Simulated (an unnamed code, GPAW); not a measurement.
# MoS2 sheet: optical absorption

Aim: how much light one layer of MoS2 absorbs, and at which energies. The cell is first relaxed with the unnamed code.

Program: GPAW 26.7.0. Level of theory: DFT, PBE, plane-wave PAW (GPAW data sets), scalar-relativistic, RPA, optical limit. Results are calculated unless marked as measured.

Report form: the programs' logs are mostly left out.

## (1) The structure

The cell holds 3 atoms: 1 Mo and 2 S. Cell: a = 3.160 Å, b = 3.160 Å, c = 29.962 Å, α = 90.0°, β = 90.0°, γ = 60.0°. It derives from MoS2. One layer cut from layered MoS2. Vacuum lies along c. The height across the vacuum is the one that the program set for its solve, not the one typed.

## (2) Relaxation

Spectra hang on bond lengths, so the cell is first brought to its minimum.

This step: DFT, PBE, plane-wave PAW, default files, scalar-relativistic, relaxation (unnamed code).

input.yaml reads:

```yaml
crystal:
  lattice:
    - [3.1600000023, 0.0, 0.0]
    - [1.5800000012, 2.736640278, 0.0]
    - [0.0, 0.0, 19.08115]
  atoms:
    - { symbol: Mo, position: [0.6666666667, 0.6666666667, 0.50016115] }
    - { symbol: S, position: [0.0, 0.0, 0.41926194] }
    - { symbol: S, position: [0.0, 0.0, 0.58073806] }
  periodic: [true, true, false]
kpoints:
  mp_grid: { grid: [8, 8, 1] }
scf:
  occupations: { method: fermi_dirac, width: 0.05 }
hamiltonian:
  xc: pbe
output:
  forces: true
  stress: true
relax:
  f_tol: 0.02
  max_steps: 50
  cell: {}
```

The run is started by

```bash
$ dft run input.yaml --threads 1 --pin off --max-ram 4096MiB --backend cpu --events-out ev --progress --plain --runs-dir out
```

Wall time 22 s (1 thread of Arm Neoverse V1, shared host); peak memory 0.4 GiB.

With the open boundary the program solves in a cell lengthened to 30.0 Å along the normal; volumes below are of that cell.

Relaxation path:

| step | energy less that of the first step (eV) | largest force component (eV/Å) | volume (Å³) |
| --- | --- | --- | --- |
| 1 | 0.0000 | 0.6409 | 259.11 |
| 2 | -0.0215 | 0.1581 | 261.96 |
| 3 | -0.0231 | 0.0136 | 263.81 |
| 4 | -0.0233 | 0.0010 | 263.18 |
| 5* | -0.0234 | 0.0011 | 263.18 |

Relaxation steps marked * repeat the geometry before them on a plane-wave basis chosen anew for their cell, so energy and pressure can jump there.

The run keeps the 6 symmetry operations that it works with, so distortions that break them were not tested.

| cell as run | before | after | change |
| --- | --- | --- | --- |
| a (Å) | 3.160 | 3.185 | +0.8 % |
| b (Å) | 3.160 | 3.185 | +0.8 % |

The atoms that moved most (Å, along periodic axes as changes of fractional coordinates times the final cell, across vacuum about the mean position):

| atom | dx | dy | dz | length |
| --- | --- | --- | --- | --- |
| S3 | 0.000 | 0.000 | 0.023 | 0.023 |
| S2 | 0.000 | 0.000 | -0.021 | 0.021 |

The relaxed structure:

```xyz
3
Lattice="3.1847 0.0000 0.0000 1.5924 2.7581 0.0000 0.0000 0.0000 29.9623" Properties=species:S:1:pos:R:3
Mo    3.1847    1.8387    9.5416
S     0.0000    0.0000    7.9789
S     0.0000    0.0000   11.1043
```

The relaxation ends with a largest force component of 0.0011 eV/Å.

## (3) Ground state

The self-consistent density comes first; it also tells whether there is a gap, which decides the occupations and the need for a Drude term.

This step: DFT, PBE, plane-wave PAW (GPAW data sets), scalar-relativistic, ground state (GPAW 26.7.0).

The cell differs from the one that the last finished run ended in (c 29.962 → 19.081 Å).

gs.py reads:

```python
from ase import Atoms
from ase.dft.bandgap import bandgap
from gpaw import GPAW, PW, FermiDirac

atoms = Atoms(['Mo', 'S', 'S'],
              cell=[[3.184741267910, -0.000000000029, 0.000000000000],
                    [1.592370633980, 2.758066842477, 0.000000000000],
                    [0.000000000000, 0.000000000000, 19.081150000000]],
              scaled_positions=[[0.666666666667, 0.666666666667, 0.500000000000],
                                [1.000000000000, 1.000000000000, 0.418101052800],
                                [1.000000000000, 1.000000000000, 0.581898947200]],
              pbc=[True, True, False])
atoms.calc = GPAW(mode=PW(500), xc='PBE', kpts={'size': (8, 8, 1), 'gamma': True},
                  occupations=FermiDirac(0.05), maxiter=150, txt='gs.txt')
print('energy (eV)', atoms.get_potential_energy())
print('Fermi level (eV)', atoms.calc.get_fermi_level())
print('valence electrons', atoms.calc.get_number_of_electrons())
print('gap (eV)', bandgap(atoms.calc, output=None)[0])
print('direct gap (eV)', bandgap(atoms.calc, direct=True, output=None)[0])
atoms.calc.write('gs.gpw')
```

The run is started by

```bash
$ OMP_NUM_THREADS=1 python gs.py
```

Numbers from this step:

* energy: -22.11 eV
* Fermi energy: -0.7694 eV
* gap on the k-mesh: 1.815 eV
* direct gap on the mesh: 1.962 eV
* electrons: 26

There is a gap, 1.82 eV on this mesh (points off the mesh can give less), so no carriers' term is needed.

## (4) Bands for the response

At the fixed density, many empty bands are solved on the mesh of the response, since the spectrum sums over them.

This step: DFT, PBE, plane-wave PAW (GPAW data sets), scalar-relativistic, bands at fixed density (GPAW 26.7.0).

nscf.py reads:

```python
from ase.dft.bandgap import bandgap
from gpaw import GPAW, FermiDirac

calc = GPAW('gs.gpw').fixed_density(kpts={'size': (20, 20, 1), 'gamma': True}, nbands=51, convergence={'bands': 45},
                                    occupations=FermiDirac(0.001), txt='nscf.txt')
print('gap (eV)', bandgap(calc, output=None)[0])
print('direct gap (eV)', bandgap(calc, direct=True, output=None)[0])
print('top band over the Fermi level (eV)', min(calc.get_eigenvalues(kpt=k)[44] for k in range(len(calc.get_ibz_k_points()))) - calc.get_fermi_level())
calc.write('full.gpw', mode='all')
```

The run is started by

```bash
$ OMP_NUM_THREADS=1 python nscf.py
```

Numbers from this step:

```
gap on the k-mesh      : 1.673 eV
direct gap on the mesh : 1.719 eV
```

## (5) Dielectric function, RPA

Local fields let the induced charge screen the field inside the cell, which as a rule lowers ε, most along directions where the density is uneven.

This step: DFT, PBE, plane-wave PAW (GPAW data sets), scalar-relativistic, RPA, optical limit (GPAW 26.7.0).

df.py reads:

```python
from gpaw.response.df import DielectricFunction

df = DielectricFunction('full.gpw', frequencies={'type': 'nonlinear', 'domega0': 0.03, 'omega2': 8},
                        ecut=60,
                        eta=0.2,
                        nbands=45,
                        truncation='2D',
                        txt='df.txt')
for direction in ['x', 'z']:
    df.get_polarizability(xc='RPA', direction=direction, filename=f'df_{direction}.csv')
```

The run is started by

```bash
$ OMP_NUM_THREADS=1 python df.py
```

This step gave:

* static polarisability along x: 6.088 Å
* strongest absorbance peak: 2.960 eV
* peak absorbance: 17.52 %

Values under the direct gap are tails of Lorentzian lines. The absorbance of the free sheet, E ∥ x by photon energy; read off at these points:

photon energy (eV), absorbance of the free sheet, E ∥ x (%) and a bar:
```
     0.00        0.0 
     0.50        0.0 
     1.00        0.2 
     1.50        0.9 ##
     2.00        3.5 ######
     2.50        8.4 ###############
     3.00       17.4 ##############################
     3.50       14.4 #########################
     4.00       13.6 #######################
     4.29       15.1 ##########################
     4.50       13.7 ########################
     5.00       12.5 ######################
     5.50       10.9 ###################
     6.00       12.0 #####################
     6.23       12.6 ######################
     6.50       10.5 ##################
     7.00        8.5 ###############
     7.50        7.9 ##############
     8.00        5.8 ##########
     8.50        5.3 #########
     9.00        7.2 ############
     9.50        7.9 ##############
    10.00        8.6 ###############
    10.50       11.5 ####################
    10.81       12.3 #####################
    11.00       11.9 #####################
    11.50       10.4 ##################
    12.00       10.2 ##################
    12.50        8.7 ###############
    13.00        8.1 ##############
    13.50        8.0 ##############
    14.00        7.3 #############
    14.50        6.7 ############
```

The Im polarisability per area has structure finer than the step of the table below, so its rows give means over 0.5 eV, whole bins alone (the curve runs from 0 to 15.0 eV). Peaks (eV: height): E ∥ x 2.94: 11.5; E ∥ z 8.89: 0.103.

Values under the direct gap are tails of Lorentzian lines. Im polarisability per area against photon energy; means over each step:

| photon energy (eV) | E ∥ x (Å) | E ∥ z (Å) |
| --- | --- | --- |
| 0.5 | 0.124 | 2.9e-4 |
| 1.0 | 0.330 | 6.1e-4 |
| 1.5 | 1.10 | 9.9e-4 |
| 2.0 | 2.76 | 0.00156 |
| 2.5 | 6.18 | 0.00314 |
| 3.0 | 10.4 | 0.00681 |
| 3.5 | 7.56 | 0.0108 |
| 4.0 | 6.50 | 0.0134 |
| 4.5 | 5.75 | 0.0207 |
| 5.0 | 4.57 | 0.0198 |
| 5.5 | 3.61 | 0.0232 |
| 6.0 | 3.62 | 0.0321 |
| 6.5 | 2.92 | 0.0366 |
| 7.0 | 2.10 | 0.0515 |
| 7.5 | 1.78 | 0.0538 |
| 8.0 | 1.25 | 0.0674 |
| 8.5 | 1.07 | 0.0837 |
| 9.0 | 1.32 | 0.0972 |
| 9.5 | 1.41 | 0.0792 |
| 10.0 | 1.56 | 0.0784 |
| 10.5 | 1.97 | 0.0832 |
| 11.0 | 1.92 | 0.0863 |
| 11.5 | 1.57 | 0.107 |
| 12.0 | 1.44 | 0.107 |
| 12.5 | 1.21 | 0.116 |
| 13.0 | 1.07 | 0.125 |
| 13.5 | 1.00 | 0.123 |
| 14.0 | 0.890 | 0.135 |
| 14.5 | 0.771 | 0.150 |

The Re polarisability per area by photon energy:

| photon energy (eV) | E ∥ x (Å) | E ∥ z (Å) |
| --- | --- | --- |
| 0.0 | 6.09 | 0.372 |
| 0.5 | 6.23 | 0.372 |
| 1.0 | 6.73 | 0.373 |
| 1.5 | 7.88 | 0.375 |
| 2.0 | 8.38 | 0.378 |
| 2.5 | 10.1 | 0.383 |
| 3.0 | 3.62 | 0.387 |
| 3.5 | 1.17 | 0.390 |
| 4.0 | 0.274 | 0.395 |
| 4.5 | -0.970 | 0.397 |
| 5.0 | -1.00 | 0.399 |
| 5.5 | -0.930 | 0.411 |
| 6.0 | -0.981 | 0.411 |
| 6.5 | -1.85 | 0.426 |
| 7.0 | -1.54 | 0.422 |
| 7.5 | -1.24 | 0.428 |
| 8.0 | -1.08 | 0.435 |
| 8.5 | -0.476 | 0.436 |
| 9.0 | -0.204 | 0.414 |
| 9.5 | -0.196 | 0.415 |
| 10.0 | 0.0177 | 0.431 |
| 10.5 | -0.231 | 0.430 |
| 11.0 | -0.753 | 0.457 |
| 11.5 | -0.949 | 0.452 |
| 12.0 | -0.861 | 0.458 |
| 12.5 | -0.949 | 0.470 |
| 13.0 | -0.897 | 0.475 |
| 13.5 | -0.889 | 0.480 |
| 14.0 | -0.921 | 0.502 |
| 14.5 | -0.899 | 0.515 |

## (6) Outcome

```yaml
static_polarisability_along_x: 6.09 Å
strongest_absorbance_peak: 2.96 eV
peak_absorbance: 17.5 %
```

**Reading.** At this level (PBE, RPA) the MoS2 sheet has a static in-plane polarisability of 6.09 Å and absorbs 4.8 % of green light at normal incidence. In the base run the highest peak of the absorbance is 17.5 % of normally incident light, at 2.96 eV (E ∥ x, up to 15 eV). On the mesh the gap is 1.67 eV and the least direct gap 1.72 eV. Excitons and phonon-assisted transitions are missing; PBE gaps are as a rule too small, which pulls the onset down and the polarisability up. The sum runs over mesh points, so small or evenly spaced maxima can still be ripples of the mesh. GPAW gives the polarisability directly, with the Coulomb interaction cut off across the sheet. The mesh misses the corner K of the hexagonal zone, so gaps read from it can be too wide where band edges lie there. In this version of GPAW the matrix elements of the optical limit are incomplete, which can lower ε − 1 by up to a tenth where first-row anions or d states rule, and shift it by more in d metals. Besides steps told in other documents, this task had 1 run with a known fault of program or setting; those not told in a step above aren't shown.

[Machine, clock and banner lines and Python warnings are left out of the logs.]

[Logs are printed without paths, hosts, clocks, repeated set-up lines and the standing remarks that a program may print on its own settings, such as how far it seeks lower states.]

[Hosts, paths, dates, database ids (printed as entryN), source tags and the programs' standing remarks are cut or masked in the printed files.]
